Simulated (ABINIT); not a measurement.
# How the form of the self-energy moves the gap of Ba2H3I (P-3m1), part 3 of 3

Wanted: the gap of Ba2H3I (P-3m1) under several approximations, with cost.

ABINIT 10.8.3.22 (patched build); LDA and many-body steps on it, plane waves. Known limits of the many-body steps: not at the basis limit; no spin-orbit coupling; coarse k mesh.

So far. Step 10 (One-shot Hartree-Fock): Against G0W0 in ABINIT (3×3×1 mesh, 124 bands, screening to 122.5 eV, Godby-Needs plasmon pole), the gap moves by +5.605 eV. Step 12 (G0W0, contour deformation): Against G0W0 in ABINIT (3×3×1 mesh, 124 bands, screening to 122.5 eV, Godby-Needs plasmon pole), the gap moves by −0.083 eV.

### 13. Screening, 3×3×1 mesh, 124 bands, screening to 122.5 eV

This step: RPA screening on LDA, plane waves, norm-conserving pseudopotentials.

run.abi reads:

```
acell 3*1.0 Angstrom
rprim 
  4.536403231722 0.000000000020 0.000000000000
  -2.268201615878 3.928640440471 0.000000000000
  0.000000000000 0.000000000000 8.119554120000
ntypat 3
znucl 56 1 53
natom 6
typat 1 1 2 2 2 3
xred 
  0.666666666667 0.333333333333 0.684719380000
  0.333333333333 0.666666666667 0.315280620000
  0.666666666667 0.333333333333 0.356100520000
  0.333333333333 0.666666666667 0.643899480000
  0.000000000000 0.000000000000 0.500000000000
  0.000000000000 0.000000000000 0.000000000000
pp_dirpath "pseudos"
pseudos "Ba.upf, H.upf, I.upf"
ecut 31
ngkpt 3 3 1
nshiftk 1
shiftk 0 0 0
kptopt 1
chksymbreak 0
istwfk *1
occopt 1
irdwfk 1
optdriver 3
nband 124
ecuteps 4.5
inclvkb 2
awtr 1
symchi 1
gwcalctyp 1
nfreqre 0
nfreqim 16
indata_prefix "in"
outdata_prefix "out"
tmpdata_prefix "tmp"
```

Launch:

```sh
$ abinit run.abi > log
```

Numbers of over 12 decimals in the logs are rounded to 6 here.

What it wrote:

```text
.Version 10.8.3.22 of ABINIT. v10.8.2 released Aug 2026.

 Symmetries : space group P-3 m 1 (#164); Bravais hP (primitive hexag.)
[... echo of the input left out ...]
== DATASET  1 ==================================================================
-   mpi_nproc: 1, omp_nthreads: -1 (-1 if OMP is not activated)

--- !DatasetInfo
iteration_state: {dtset: 1, }
dimensions: {natom: 6, nkpt: 3, mband: 124, nsppol: 1, nspinor: 1, nspden: 1, mpw: 8061, }
cutoff_energies: {ecut:  31.0, pawecutdg:  -1.0, }
[...]
No. of calculated frequencies >  15, stop printing
 For q-point:  0.000010 0.000020 0.000030
  dielectric constant =   4.9531
  dielectric constant without local fields =   5.6632

  Average fulfillment of the sum rule on Im[epsilon] for q-point    1 :     86.83  [%]
[... wings left out ...]
  q-point number  2        q = ( 0.333333, 0.000000, 0.000000) [r.l.u.]
--------------------------------------------------------------------------------
[... chi0 elements left out ...]
  [... further frequencies ...]

 No. of calculated frequencies >  15, stop printing
  Average fulfillment of the sum rule on Im[epsilon] for q-point    2 :     91.09  [%]

 [... 1 further q-points ...]
```

Run time: 2 min. Hardware: 1 MPI rank of Arm Neoverse V1, shared host; peak memory 0.4 GiB.

This step gave:

```
ε∞ with local fields, on this mesh, along the program's q direction : 4.953
the same without local fields                                       : 5.663
plasma frequency                                                    : 16.91 eV
plane waves in the screening matrix                                 : 429
```

### 14. G0W0, analytic continuation

This step: G0W0 on LDA, plane waves, norm-conserving pseudopotentials.

run.abi: that of step 13 with these lines changed.

```diff
@@ -27,11 +27,18 @@
 irdwfk 1
-optdriver 3
+optdriver 4
 nband 124
+gwcalctyp 1
+ecutsigx 31
+symsigma 1
+nkptgw 2
+kptgw 
+  0.0000000000 0.0000000000 0.0000000000
+  0.3333333333 0.3333333333 0.0000000000
+bdgw 
+  14 18
+  14 17
 ecuteps 4.5
-inclvkb 2
-awtr 1
-symchi 1
-gwcalctyp 1
-nfreqre 0
-nfreqim 16
+irdscr 1
+nomegasi 12
+omegasimax 25 eV
 indata_prefix "in"
```

Launch:

```sh
$ abinit run.abi > log
```

What it wrote:

```text
.Version 10.8.3.22 of ABINIT. v10.8.2 released Aug 2026.

 Symmetries : space group P-3 m 1 (#164); Bravais hP (primitive hexag.)
[... echo of the input left out ...]
== DATASET  1 ==================================================================
-   mpi_nproc: 1, omp_nthreads: -1 (-1 if OMP is not activated)

--- !DatasetInfo
iteration_state: {dtset: 1, }
dimensions: {natom: 6, nkpt: 3, mband: 124, nsppol: 1, nspinor: 1, nspden: 1, mpw: 8061, }
cutoff_energies: {ecut:  31.0, pawecutdg:  -1.0, }
[...]
Band     E0 <VxcDFT>   SigX SigC(E0)      Z dSigC/dE  Sig(E)    E-E0       E
[...]
17   1.154  -8.824  -4.202  -3.493   0.787  -0.270  -7.948   0.875   2.030
       17   0.000   0.000   0.000   0.010   0.007   0.012   0.018   0.018   0.018

== END DATASET(S) ==============================================================
================================================================================

 -outvars: echo values of variables after computation  --------
           etotal      0.0000000000E+00
            nband         124
             nkpt           3
          spgroup         164
 [... the other variables as echoed above ...]

 Calculation completed.
```

Wall time 45 s (1 MPI rank); peak memory 0.54 GiB.

Numbers from this step:

- G0W0 gap on the points computed: 3.843 eV
- starting gap on the mesh: 2.309 eV
- k of the valence top: 0, 0, 0
- k of the conduction bottom: 0.3333, 0.3333, 0
- least direct G0W0 gap on the computed points: 3.958 eV

Against G0W0 in ABINIT (3×3×1 mesh, 124 bands, screening to 122.5 eV, Godby-Needs plasmon pole), the gap moves by −0.078 eV.

### 15. Side by side

Times are wall times on 1 MPI rank of Arm Neoverse V1, shared host, good to a factor of about two. A run's time includes the screening step that it read.

| run | mesh | bands | screening cutoff (eV) | DFT gap (eV) | gap on the mesh (eV) | direct (eV) | ε∞ used | time |
| --- | --- | --- | --- | --- | --- | --- | --- | --- |
| G0W0, Godby-Needs plasmon pole | 3×3×1 | 124 | 122.5 | 2.309 | 3.921 | 4.007 | 4.95 | 85 s |
| G0W0, Hybertsen-Louie plasmon pole | 3×3×1 | 124 | 122.5 | 2.309 | 4.024 | 4.083 | 4.95 | 83 s |
| G0W0, von der Linden-Horsch plasmon pole | 3×3×1 | 124 | 122.5 | 2.309 | 4.014 | 4.117 | 4.95 | 60 s |
| G0W0, Engel-Farid plasmon pole | 3×3×1 | 124 | 122.5 | 2.309 | 3.917 | 4.024 | 4.95 | 60 s |
| one-shot SEX | 3×3×1 | 124 | 122.5 | 2.309 | 3.115 | 3.115 | 4.95 | 51 s |
| one-shot COHSEX | 3×3×1 | 124 | 122.5 | 2.309 | 4.748 | 4.929 | 4.95 | 51 s |
| one-shot Hartree-Fock | 3×3×1 | - | - | 2.309 | 9.526 | 9.546 | - | 3.9 s |
| G0W0, contour deformation | 3×3×1 | 124 | 122.5 | 2.309 | 3.838 | 3.939 | 4.98 | 85 s |
| G0W0, analytic continuation | 3×3×1 | 124 | 122.5 | 2.309 | 3.843 | 3.958 | 4.95 | 2.7 min |

### 16. Results

```yaml
g0w0_godby_needs_plasmon_pole: 3.921 eV
g0w0_hybertsen_louie_plasmon_pole: 4.024 eV
g0w0_von_der_linden_horsch_plasmon_pole: 4.014 eV
g0w0_engel_farid_plasmon_pole: 3.917 eV
one_shot_sex: 3.115 eV
one_shot_cohsex: 4.748 eV
one_shot_hartree_fock: 9.526 eV
g0w0_contour_deformation: 3.838 eV
g0w0_analytic_continuation: 3.843 eV
known_limits: not at the basis limit; no spin-orbit coupling; coarse k mesh
```

**Reading.** G0W0, Hybertsen-Louie plasmon pole: +0.103 eV against G0W0, Godby-Needs plasmon pole. G0W0, von der Linden-Horsch plasmon pole: +0.093 eV against G0W0, Godby-Needs plasmon pole. G0W0, Engel-Farid plasmon pole: −0.004 eV against G0W0, Godby-Needs plasmon pole. One-shot SEX: −0.806 eV against G0W0, Godby-Needs plasmon pole. One-shot COHSEX: +0.827 eV against G0W0, Godby-Needs plasmon pole. One-shot Hartree-Fock: +5.605 eV against G0W0, Godby-Needs plasmon pole. G0W0, contour deformation: −0.083 eV against G0W0, Godby-Needs plasmon pole. G0W0, analytic continuation: −0.078 eV against G0W0, Godby-Needs plasmon pole. Bare exchange alone opens the gap to 9.53 eV; against G0W0, correlation takes back 5.60 eV. Static COHSEX lies above G0W0: it lacks the factor Z and overstates the Coulomb hole of the filled states. Bands and cutoff are finite, so the gap is not at the basis limit. The miss can reach some tenths of an eV and take either sign; the mesh is an error of its own. In the G0W0 runs levels were corrected at 2 k points alone, so a gap called «on the mesh» is the least over those, and an edge elsewhere would be missed. The 3×3×1 mesh is coarse for this cell, which bears on the long-range parts of exchange and screening. The many-body steps are scalar-relativistic: spin-orbit coupling is not in them.

[Paths, hosts, dates, memory and timing lines, banners, echoed tables and standing remarks are left out of the program output.]

[Logs are printed without paths, hosts, clocks, repeated set-up lines and the standing remarks that a program may print on its own settings, such as how far it seeks lower states.]

[Runs of the session that timed out or met a known fault of the program may be left out.]

[Hosts, paths, dates, database ids (printed as entryN), source tags and the programs' standing remarks are cut or masked in the printed files.]

[G0W0 gaps are taken among the corrected bands and points alone; a level outside them can change the order at an edge.]

[Where the unnamed code stands beside ABINIT at settings called matched, ABINIT's density can come from a denser mesh and the files from another edition; pairs whose starting gaps differed by over 0.03 eV were left out, so agreement reads better than it is.]
